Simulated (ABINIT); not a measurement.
# TlBr (Pm-3m): G0W0 with ABINIT, start to end, part 2 of 3

Aim: the G0W0 gap of TlBr (Pm-3m) on PBE, step by step.

ABINIT 10.8.3; PBE and many-body steps on it, plane waves. Known limits of the many-body steps: not at the basis limit; exchange with frozen shells missing; no spin-orbit coupling; coarse k mesh.

So far. Step 2 (Ground state): The gap is direct, at (0.500, 0.000, 0.000).

**3. Bands along the symmetry lines**

Level of this step: DFT, PBE, plane waves, norm-conserving pseudopotentials (ABINIT).

Levels along a band path, at the cheap level, show where the edges lie and whether the meshes to come will hold them.

run.abi

```
acell 3*1.0 Angstrom
rprim 
  3.980000000000 0.000000000000 0.000000000000
  0.000000000000 3.980000000000 0.000000000000
  0.000000000000 0.000000000000 3.980000000000
ntypat 2
znucl 81 35
natom 2
typat 1 2
xred 
  0.000000000000 0.000000000000 0.000000000000
  0.500000000000 0.500000000000 0.500000000000
pp_dirpath "pseudos"
pseudos "Tl.upf, Br.upf"
ecut 27
iscf -2
irdden 1
kptopt 0
nkpt 50
kpt 
  0.00000000 0.00000000 0.00000000
  0.00000000 0.06250000 0.00000000
  0.00000000 0.12500000 0.00000000
  0.00000000 0.18750000 0.00000000
  0.00000000 0.25000000 0.00000000
  0.00000000 0.31250000 0.00000000
  0.00000000 0.37500000 0.00000000
  0.00000000 0.43750000 0.00000000
  0.00000000 0.50000000 0.00000000
  0.06250000 0.50000000 0.00000000
  0.12500000 0.50000000 0.00000000
  0.18750000 0.50000000 0.00000000
  0.25000000 0.50000000 0.00000000
  0.31250000 0.50000000 0.00000000
  0.37500000 0.50000000 0.00000000
  0.43750000 0.50000000 0.00000000
  0.50000000 0.50000000 0.00000000
  0.43750000 0.43750000 0.00000000
  0.37500000 0.37500000 0.00000000
  0.31250000 0.31250000 0.00000000
  0.25000000 0.25000000 0.00000000
  0.18750000 0.18750000 0.00000000
  0.12500000 0.12500000 0.00000000
  0.06250000 0.06250000 0.00000000
  0.00000000 0.00000000 0.00000000
  0.06250000 0.06250000 0.06250000
  0.12500000 0.12500000 0.12500000
  0.18750000 0.18750000 0.18750000
  0.25000000 0.25000000 0.25000000
  0.31250000 0.31250000 0.31250000
  0.37500000 0.37500000 0.37500000
  0.43750000 0.43750000 0.43750000
  0.50000000 0.50000000 0.50000000
  0.43750000 0.50000000 0.43750000
  0.37500000 0.50000000 0.37500000
  0.31250000 0.50000000 0.31250000
  0.25000000 0.50000000 0.25000000
  0.18750000 0.50000000 0.18750000
  0.12500000 0.50000000 0.12500000
  0.06250000 0.50000000 0.06250000
  0.00000000 0.50000000 0.00000000
  0.50000000 0.50000000 0.50000000
  0.50000000 0.50000000 0.43750000
  0.50000000 0.50000000 0.37500000
  0.50000000 0.50000000 0.31250000
  0.50000000 0.50000000 0.25000000
  0.50000000 0.50000000 0.18750000
  0.50000000 0.50000000 0.12500000
  0.50000000 0.50000000 0.06250000
  0.50000000 0.50000000 0.00000000
istwfk *1
nband 17
nbdbuf 2
tolwfr 1e-08
nstep 40
prtwf 0
prtvol 0
indata_prefix "in"
outdata_prefix "out"
tmpdata_prefix "tmp"
```

Launch:

```console
> OMP_NUM_THREADS=1 mpirun -n 4 abinit run.abi > log
```

Numbers of over 12 decimals in the logs are rounded to 6 here.

The program printed:

```text
.Version 10.8.3 of ABINIT. v10.8.2 released Aug 2026.

 Symmetries : space group Pm -3 m (#221); Bravais cP (primitive cubic)
[... echo of the input left out ...]
== DATASET  1 ==================================================================
-   mpi_nproc: 4, omp_nthreads: 1 (-1 if OMP is not activated)

--- !DatasetInfo
iteration_state: {dtset: 1, }
dimensions: {natom: 2, nkpt: 50, mband: 17, nsppol: 1, nspinor: 1, nspden: 1, mpw: 2897, }
cutoff_energies: {ecut:  27.0, pawecutdg:  -1.0, }
electrons: {nelect:   2.00000000E+01, charge:   0.00000000E+00, occopt:   1.00000000E+00, tsmear:   1.00000000E-02, }

 Real(R)+Recip(G) space primitive vectors, cartesian coordinates (Bohr,Bohr^-1):
 R(1)=  7.5211100  0.0000000  0.0000000  G(1)=  0.1329591  0.0000000  0.0000000
 R(2)=  0.0000000  7.5211100  0.0000000  G(2)=  0.0000000  0.1329591  0.0000000
 R(3)=  0.0000000  0.0000000  7.5211100  G(3)=  0.0000000  0.0000000  0.1329591
 Unit cell volume ucvol=  4.2544735E+02 bohr^3
 Angles (23,13,12)=  9.00000000E+01  9.00000000E+01  9.00000000E+01 degrees

 getcut: wavevector=  0.0000  0.0000  0.0000  ngfft=  36  36  36
         ecut(hartree)=     27.000   => boxcut(ratio)=   2.04632

--- Pseudopotential description ------------------------------------------------
- Tl Generated using ONCVPSP code by D. R. Hamann
- 81.00000  13.00000  171031                  znucl, zion, pspdat
12 -101130 2 -1 2032                          pspcod,pspxc,lmax,lloc,mmax
     nproj     2     2     2
  pspatm : epsatm=   37.39256818
         --- l  ekb(1:nproj) -->
             0    6.295440    0.907352
             1    4.391343    0.897014
             2   -2.699491   -0.589612
 pspatm: atomic psp has been read  and splines computed

- Br Generated using ONCVPSP code by D. R. Hamann
- 35.00000   7.00000  171031                  znucl, zion, pspdat
12 -101130 2 -1 1098                          pspcod,pspxc,lmax,lloc,mmax
     nproj     2     2     2
  pspatm : epsatm=   11.64859065
         --- l  ekb(1:nproj) -->
[...]
pspatm: atomic psp has been read  and splines computed

--------------------------------------------------------------------------------

================================================================================
 prteigrs : about to open file out_EIG
 Non-SCF case, kpt    1 (  0.00000  0.00000  0.00000), residuals and eigenvalues=
  9.14E-09  3.42E-09  5.90E-09  3.36E-09  2.97E-09  4.30E-09  8.05E-09  2.50E-09
  3.54E-09  9.97E-09  5.56E-09  7.96E-09  7.90E-09  6.10E-09  6.12E-09  1.12E-05
  1.97E-05
 -4.2420E-01 -2.9061E-01 -2.9061E-01 -2.8411E-01 -2.8411E-01 -2.8411E-01
 -9.0381E-02  3.2800E-02  3.2800E-02  3.2800E-02  3.3848E-01  3.3848E-01
  3.4607E-01  3.4607E-01  3.4607E-01  4.9017E-01  5.7558E-01
 Non-SCF case, kpt    2 (  0.00000  0.06250  0.00000), residuals and eigenvalues=
[...]
Non-SCF case, kpt    3 (  0.00000  0.12500  0.00000), residuals and eigenvalues=
[...]
1.91E-04
[...]
3.3807E-01  3.4212E-01  3.7835E-01  5.2263E-01  5.6828E-01
[...]
Non-SCF case, kpt   49 (  0.50000  0.50000  0.06250), residuals and eigenvalues=
[...]
3.3502E-01  3.6878E-01  4.7167E-01  4.7167E-01  4.7996E-01
 Non-SCF case, kpt   50 (  0.50000  0.50000  0.00000), residuals and eigenvalues=
[...]
-4.1135E-01 -2.8794E-01 -2.8570E-01 -2.8570E-01 -2.8426E-01 -2.8223E-01
 -5.7283E-02 -2.6986E-02 -2.6986E-02  5.4264E-02  2.5967E-01  2.5967E-01
  3.5189E-01  3.6351E-01  4.6056E-01  4.6717E-01  4.6717E-01

--- !ResultsGS
iteration_state: {dtset: 1, }
comment   : Summary of ground state results
lattice_vectors:
- [  7.5211100,   0.0000000,   0.0000000, ]
- [  0.0000000,   7.5211100,   0.0000000, ]
- [  0.0000000,   0.0000000,   7.5211100, ]
lattice_lengths: [   7.52111,    7.52111,    7.52111, ]
lattice_angles: [ 90.000,  90.000,  90.000, ] # degrees, (23, 13, 12)
lattice_volume:   4.2544735E+02
convergence: {deltae:  0.000E+00, res2:  0.000E+00, residm:  9.984E-09, diffor:  0.000E+00, }
etotal    :  -7.66013434E+01
entropy   :   0.00000000E+00
fermie    :   8.04876558E-02
cartesian_stress_tensor: null
pressure_GPa: null
xred      :
- [  0.0000E+00,   0.0000E+00,   0.0000E+00, Tl]
- [  5.0000E-01,   5.0000E-01,   5.0000E-01, Br]
cartesian_forces: null
force_length_stats: {min: null, max: null, mean: null, }

 Integrated electronic density in atomic spheres:
 ------------------------------------------------
 Atom  Sphere_radius  Integrated_density
[...]
================================================================================

 ----iterations are completed or convergence reached----

 Mean square residual over all n,k,spin=   54.704E-10; max=  99.840E-10
 reduced coordinates (array xred) for    2 atoms
       0.000000000000      0.000000000000      0.000000000000
       0.500000000000      0.500000000000      0.500000000000

 cartesian coordinates (angstrom) at end:
    1      0.000000     0.000000     0.000000
    2      1.990000     1.990000     1.990000
 length scales=  1.889726125908  1.889726125908  1.889726125908 bohr
              =  1.000000000000  1.000000000000  1.000000000000 angstroms
 prteigrs : about to open file out_EIG
 Eigenvalues (hartree) for nkpt=  50  k points:
 kpt#   1, nband= 17, wtk=  1.00000, kpt=  0.0000  0.0000  0.0000 (reduced coord)
[...]
kpt#   2, nband= 17, wtk=  1.00000, kpt=  0.0000  0.0625  0.0000 (reduced coord)
[...]
kpt#   3, nband= 17, wtk=  1.00000, kpt=  0.0000  0.1250  0.0000 (reduced coord)
[...]
kpt#  49, nband= 17, wtk=  1.00000, kpt=  0.5000  0.5000  0.0625 (reduced coord)
[...]
0.47996
 kpt#  50, nband= 17, wtk=  1.00000, kpt=  0.5000  0.5000  0.0000 (reduced coord)
  -0.41135   -0.28794   -0.28570   -0.28570   -0.28426   -0.28223   -0.05728   -0.02699
  -0.02699    0.05426    0.25967    0.25967    0.35189    0.36351    0.46056    0.46717
   0.46717

== END DATASET(S) ==============================================================
================================================================================

 -outvars: echo values of variables after computation  --------
            nband          17
             nkpt          50
          spgroup         221
 [... the other variables as echoed above ...]

 Calculation completed.
```

Run time: 8 s. Hardware: 4 MPI ranks of Arm Neoverse V2, shared host; peak memory 0.28 GiB.

Numbers from this step:

```yaml
gap: 1.863 eV
k_of_the_valence_top: 0, 0.5, 0
k_of_the_conduction_bottom: 0, 0.5, 0
least_direct_gap: 1.863 eV
```

The gap is 1.863 eV, as in the run before at this level.

Electronic bands along the path, in eV, zero at the top of the highest filled band:

```csv
point,band 7,band 8,band 9,band 10,band 11,band 12,band 13,band 14
Γ,-4.65,-1.30,-1.30,-1.30,7.02,7.02,7.23,7.23
halfway,-5.10,-1.06,-1.06,-0.92,4.08,6.49,6.49,7.40
X,-5.53,-0.80,-0.80,0.00,1.86,5.77,5.77,8.04
halfway,-5.00,-2.09,-1.12,-0.76,3.40,5.11,6.39,8.69
M,-3.75,-2.92,-2.92,-0.71,4.88,4.88,7.39,7.70
halfway,-4.99,-2.18,-0.91,-0.37,3.63,5.45,6.50,8.66
Γ,-4.65,-1.30,-1.30,-1.30,7.02,7.02,7.23,7.23
halfway,-4.73,-1.84,-1.84,-0.57,4.45,4.45,4.91,10.01
R,-2.76,-1.92,-1.92,-1.92,2.15,2.15,2.15,12.81
halfway,-4.47,-2.06,-1.43,-1.39,3.49,3.65,5.83,9.77
X,-5.53,-0.80,-0.80,0.00,1.86,5.77,5.77,8.04
jump to R,-2.76,-1.92,-1.92,-1.92,2.15,2.15,2.15,12.81
halfway,-3.34,-2.49,-2.49,-1.38,3.42,3.42,4.13,9.71
M,-3.75,-2.92,-2.92,-0.71,4.88,4.88,7.39,7.70
```

The electronic bands as a text plot (rows in eV, shown from -8.0 to 7.2 only):

```
    6.9 |+++         +  +++   +++++                             +
    6.3 |+  +++    ++      +++ +++ +++               ++++      +
    5.6 | +    ++++         ++++                    +   ++
    5.0 |  +       +++++++++         ++++++           ++      + +
    4.4 |   +        +  ++    +         ++        ++ +       + +
    3.7 |                 ++++            +++    +  +        ++
    3.1 |    +     ++                      ++    +++ +++    +
    2.5 |     +   +                          +  ++      + ++
    1.8 |      +++                            ++         +
    1.2 |
    0.6 |
   -0.1 |      ****         **        **                **
   -0.7 |   ********************     *  **           *****     **
   -1.3 |****     * *     *   ********    *       ******    ***
   -2.0 |          ***      ***       ****************    **
   -2.6 |            ** ****                  ***         * *****
   -3.2 |              *                     *   *         ****
   -3.9 |             ****                 **     **           **
   -4.5 |**          *    *     *****   ***         *
   -5.1 |  ****   ***      *****     ***             ***
   -5.8 |      ***                                      **
   -6.4 |
   -7.0 |
   -7.7 |
         Γ      X      M          Γ            R        X|R     M
```

**4. Empty states on the mesh, 2×2×2 mesh, 39 bands**

The sums over transitions need many empty states on a uniform mesh; this step solves for them.

run.abi

```
acell 3*1.0 Angstrom
rprim 
  3.980000000000 0.000000000000 0.000000000000
  0.000000000000 3.980000000000 0.000000000000
  0.000000000000 0.000000000000 3.980000000000
ntypat 2
znucl 81 35
natom 2
typat 1 2
xred 
  0.000000000000 0.000000000000 0.000000000000
  0.500000000000 0.500000000000 0.500000000000
pp_dirpath "pseudos"
pseudos "Tl.upf, Br.upf"
ecut 27
ngkpt 2 2 2
nshiftk 1
shiftk 0 0 0
kptopt 1
chksymbreak 0
iscf -2
irdden 1
istwfk *1
nband 39
nbdbuf 4
tolwfr 1e-09
nstep 60
prtvol 0
indata_prefix "in"
outdata_prefix "out"
tmpdata_prefix "tmp"
```

The program printed:

```text
.Version 10.8.3 of ABINIT. v10.8.2 released Aug 2026.

 Symmetries : space group Pm -3 m (#221); Bravais cP (primitive cubic)
[... echo of the input left out ...]
== DATASET  1 ==================================================================
-   mpi_nproc: 4, omp_nthreads: 1 (-1 if OMP is not activated)

--- !DatasetInfo
iteration_state: {dtset: 1, }
dimensions: {natom: 2, nkpt: 4, mband: 39, nsppol: 1, nspinor: 1, nspden: 1, mpw: 2897, }
cutoff_energies: {ecut:  27.0, pawecutdg:  -1.0, }
electrons: {nelect:   2.00000000E+01, charge:   0.00000000E+00, occopt:   1.00000000E+00, tsmear:   1.00000000E-02, }

 Real(R)+Recip(G) space primitive vectors, cartesian coordinates (Bohr,Bohr^-1):
 R(1)=  7.5211100  0.0000000  0.0000000  G(1)=  0.1329591  0.0000000  0.0000000
 R(2)=  0.0000000  7.5211100  0.0000000  G(2)=  0.0000000  0.1329591  0.0000000
 R(3)=  0.0000000  0.0000000  7.5211100  G(3)=  0.0000000  0.0000000  0.1329591
 Unit cell volume ucvol=  4.2544735E+02 bohr^3
 Angles (23,13,12)=  9.00000000E+01  9.00000000E+01  9.00000000E+01 degrees

 getcut: wavevector=  0.0000  0.0000  0.0000  ngfft=  36  36  36
         ecut(hartree)=     27.000   => boxcut(ratio)=   2.04632

--- Pseudopotential description ------------------------------------------------
- Tl Generated using ONCVPSP code by D. R. Hamann
- 81.00000  13.00000  171031                  znucl, zion, pspdat
12 -101130 2 -1 2032                          pspcod,pspxc,lmax,lloc,mmax
     nproj     2     2     2
  pspatm : epsatm=   37.39256818
         --- l  ekb(1:nproj) -->
             0    6.295440    0.907352
             1    4.391343    0.897014
             2   -2.699491   -0.589612
 pspatm: atomic psp has been read  and splines computed

- Br Generated using ONCVPSP code by D. R. Hamann
- 35.00000   7.00000  171031                  znucl, zion, pspdat
12 -101130 2 -1 1098                          pspcod,pspxc,lmax,lloc,mmax
     nproj     2     2     2
  pspatm : epsatm=   11.64859065
         --- l  ekb(1:nproj) -->
[...]
pspatm: atomic psp has been read  and splines computed

--------------------------------------------------------------------------------

================================================================================
 prteigrs : about to open file out_EIG
 Non-SCF case, kpt    1 (  0.00000  0.00000  0.00000), residuals and eigenvalues=
  3.99E-10  1.44E-10  9.79E-10  3.30E-10  6.85E-10  7.52E-10  3.79E-10  1.01E-10
  1.74E-10  7.68E-10  2.58E-10  5.53E-10  1.62E-10  2.23E-10  8.21E-10  3.34E-10
  1.44E-10  3.70E-10  5.95E-10  3.17E-10  3.04E-10  9.10E-10  3.38E-10  7.77E-10
[...]
6.39E-10  4.45E-10  7.16E-10  1.44E-09  6.15E-09  1.00E-04  3.90E-04
 -4.2420E-01 -2.9061E-01 -2.9061E-01 -2.8411E-01 -2.8411E-01 -2.8411E-01
 -9.0381E-02  3.2800E-02  3.2800E-02  3.2800E-02  3.3848E-01  3.3848E-01
  3.4607E-01  3.4607E-01  3.4607E-01  4.9017E-01  5.7558E-01  5.7558E-01
  5.7558E-01  6.4485E-01  6.4485E-01  6.4485E-01  6.6634E-01  6.6634E-01
  8.3858E-01  8.3858E-01  8.3858E-01  8.6891E-01  9.5876E-01  9.5876E-01
  9.5876E-01  1.0242E+00  1.1547E+00  1.1547E+00  1.2016E+00  1.2016E+00
[...]
prteigrs : prtvol=0 or 1, do not print more k-points.

--- !ResultsGS
iteration_state: {dtset: 1, }
comment   : Summary of ground state results
lattice_vectors:
- [  7.5211100,   0.0000000,   0.0000000, ]
- [  0.0000000,   7.5211100,   0.0000000, ]
- [  0.0000000,   0.0000000,   7.5211100, ]
lattice_lengths: [   7.52111,    7.52111,    7.52111, ]
lattice_angles: [ 90.000,  90.000,  90.000, ] # degrees, (23, 13, 12)
lattice_volume:   4.2544735E+02
convergence: {deltae:  0.000E+00, res2:  0.000E+00, residm:  9.830E-10, diffor:  0.000E+00, }
etotal    :  -7.66013434E+01
entropy   :   0.00000000E+00
fermie    :   8.04876558E-02
cartesian_stress_tensor: null
pressure_GPa: null
xred      :
- [  0.0000E+00,   0.0000E+00,   0.0000E+00, Tl]
- [  5.0000E-01,   5.0000E-01,   5.0000E-01, Br]
cartesian_forces: null
force_length_stats: {min: null, max: null, mean: null, }

 Integrated electronic density in atomic spheres:
 ------------------------------------------------
 Atom  Sphere_radius  Integrated_density
[...]
================================================================================

 ----iterations are completed or convergence reached----

 Mean square residual over all n,k,spin=   47.631E-11; max=  98.303E-11
 reduced coordinates (array xred) for    2 atoms
       0.000000000000      0.000000000000      0.000000000000
       0.500000000000      0.500000000000      0.500000000000

 cartesian coordinates (angstrom) at end:
    1      0.000000     0.000000     0.000000
    2      1.990000     1.990000     1.990000
 length scales=  1.889726125908  1.889726125908  1.889726125908 bohr
              =  1.000000000000  1.000000000000  1.000000000000 angstroms
 prteigrs : about to open file out_EIG
 Eigenvalues (hartree) for nkpt=   4  k points:
 kpt#   1, nband= 39, wtk=  0.12500, kpt=  0.0000  0.0000  0.0000 (reduced coord)
[...]
0.57558    0.57558    0.57558    0.64485    0.64485    0.64485    0.66634    0.66634
   0.83858    0.83858    0.83858    0.86891    0.95876    0.95876    0.95876    1.02424
   1.15468    1.15468    1.20155    1.20155    1.20155    1.35500    1.37398
 prteigrs : prtvol=0 or 1, do not print more k-points.

== END DATASET(S) ==============================================================
================================================================================

 -outvars: echo values of variables after computation  --------
            nband          39
             nkpt           4
          spgroup         221
 [... the other variables as echoed above ...]

 Calculation completed.
```

Run time: 3.5 s. Hardware: 4 MPI ranks; peak memory 0.25 GiB.

This step gave:

```yaml
gap: 1.863 eV
k_of_the_valence_top: 0.5, 0, 0
k_of_the_conduction_bottom: 0.5, 0, 0
least_direct_gap: 1.863 eV
k_points_computed: 4
lowest_point_of_the_top_converged_band_above_the_valence_top: 24.24 eV
```

On this mesh the gap is 1.863 eV.

**5. Screening, 2×2×2 mesh, 35 bands, screening to 87.1 eV**

The RPA dielectric matrix is built and inverted for each q.

This step: RPA screening on PBE, plane waves, norm-conserving pseudopotentials.

run.abi, as its differences from that of step 4:

```diff
@@ -20,10 +20,11 @@
 chksymbreak 0
-iscf -2
-irdden 1
 istwfk *1
-nband 39
-nbdbuf 4
-tolwfr 1e-09
-nstep 60
-prtvol 0
+occopt 1
+irdwfk 1
+optdriver 3
+nband 35
+ecuteps 3.2
+inclvkb 2
+awtr 1
+symchi 1
 indata_prefix "in"
```

The program printed:

```text
.Version 10.8.3 of ABINIT. v10.8.2 released Aug 2026.

 Symmetries : space group Pm -3 m (#221); Bravais cP (primitive cubic)
[... echo of the input left out ...]
== DATASET  1 ==================================================================
-   mpi_nproc: 4, omp_nthreads: 1 (-1 if OMP is not activated)

--- !DatasetInfo
iteration_state: {dtset: 1, }
dimensions: {natom: 2, nkpt: 4, mband: 35, nsppol: 1, nspinor: 1, nspden: 1, mpw: 2897, }
cutoff_energies: {ecut:  27.0, pawecutdg:  -1.0, }
electrons: {nelect:   2.00000000E+01, charge:   0.00000000E+00, occopt:   1.00000000E+00, tsmear:   1.00000000E-02, }

 SCREENING: Calculation of the susceptibility and dielectric matrices

 Based on a program developped by R.W. Godby, V. Olevano, G. Onida, and L. Reining.
 Incorporated in ABINIT by V. Olevano, G.-M. Rignanese, and M. Torrent.
.Using double precision arithmetic ; gwpc =  8

[... cell and pseudopotentials left out ...]
--------------------------------------------------------------------------------

 ==== K-mesh for the wavefunctions ====
 Number of points in the irreducible wedge :     4
[... list of points left out ...]
 Together with 48 symmetry operations and time-reversal symmetry
 yields     8 points in the full Brillouin Zone.

 ==== Q-mesh for the screening function ====
 Number of points in the irreducible wedge :     4
[... list of points left out ...]
 Together with 48 symmetry operations and time-reversal symmetry
 yields     8 points in the full Brillouin Zone.

 setmesh: FFT mesh size selected  =    24x   24x   24
          total number of points  =        13824

 vcoul_init : cutoff-mode = AUXILIARY_FUNCTION
 q-points for optical limit:   1
     1)      0.000010    0.000020    0.000030

- screening: taking advantage of time-reversal symmetry
- Maximum band index for partially occupied states nbvw = 10
- Remaining bands to be divided among processors   nbcw = 25
- Number of bands treated by each node ~6

 Number of electrons calculated from density =   20.0000; Expected =   20.0000
 average of density, n =  0.047009
 r_s =    1.7189
 omega_plasma =   20.9145 [eV]

 calculating chi0 at frequencies [eV] :
  1    0.000000E+00    0.000000E+00
  2    0.000000E+00    2.091451E+01

--------------------------------------------------------------------------------
  q-point number  1        q = ( 0.000000, 0.000000, 0.000000) [r.l.u.]
--------------------------------------------------------------------------------
[... chi0 elements left out ...]
 For q-point:  0.000010 0.000020 0.000030
  dielectric constant =  15.9534
  dielectric constant without local fields =  18.1152

  Average fulfillment of the sum rule on Im[epsilon] for q-point    1 :     43.31  [%]
[... wings left out ...]
  q-point number  2        q = ( 0.500000, 0.000000, 0.000000) [r.l.u.]
--------------------------------------------------------------------------------
[... chi0 elements left out ...]
  Average fulfillment of the sum rule on Im[epsilon] for q-point    2 :     62.75  [%]

 [... 2 further q-points ...]
```

Run time: 2.5 s. Hardware: 4 MPI ranks; peak memory 0.09 GiB.

Numbers from this step:

| Item | Value |
| --- | --- |
| ε∞ with local fields, on this mesh, along the program's q direction | 15.95 |
| the same without local fields | 18.12 |
| plasma frequency | 20.91 eV |
| plane waves in the screening matrix | 123 |

Local fields lower ε∞ by 12 %. On a Γ-centred mesh this coarse the value itself is usually too large, while a short band sum pulls it down.

(Continued in part 3 of 3.)

[Paths, hosts, dates, memory and timing lines, banners, echoed tables and standing remarks are left out of the program output.]

[Logs are printed without paths, hosts, clocks, repeated set-up lines and the standing remarks that a program may print on its own settings, such as how far it seeks lower states.]

[Runs of the session that timed out or met a known fault of the program may be left out.]

[Hosts, paths, dates, database ids (printed as entryN), source tags and the programs' standing remarks are cut or masked in the printed files.]

[G0W0 gaps are taken among the corrected bands and points alone; a level outside them can change the order at an edge.]

[Where the unnamed code stands beside ABINIT at settings called matched, ABINIT's density can come from a denser mesh and the files from another edition; pairs whose starting gaps differed by over 0.03 eV were left out, so agreement reads better than it is.]
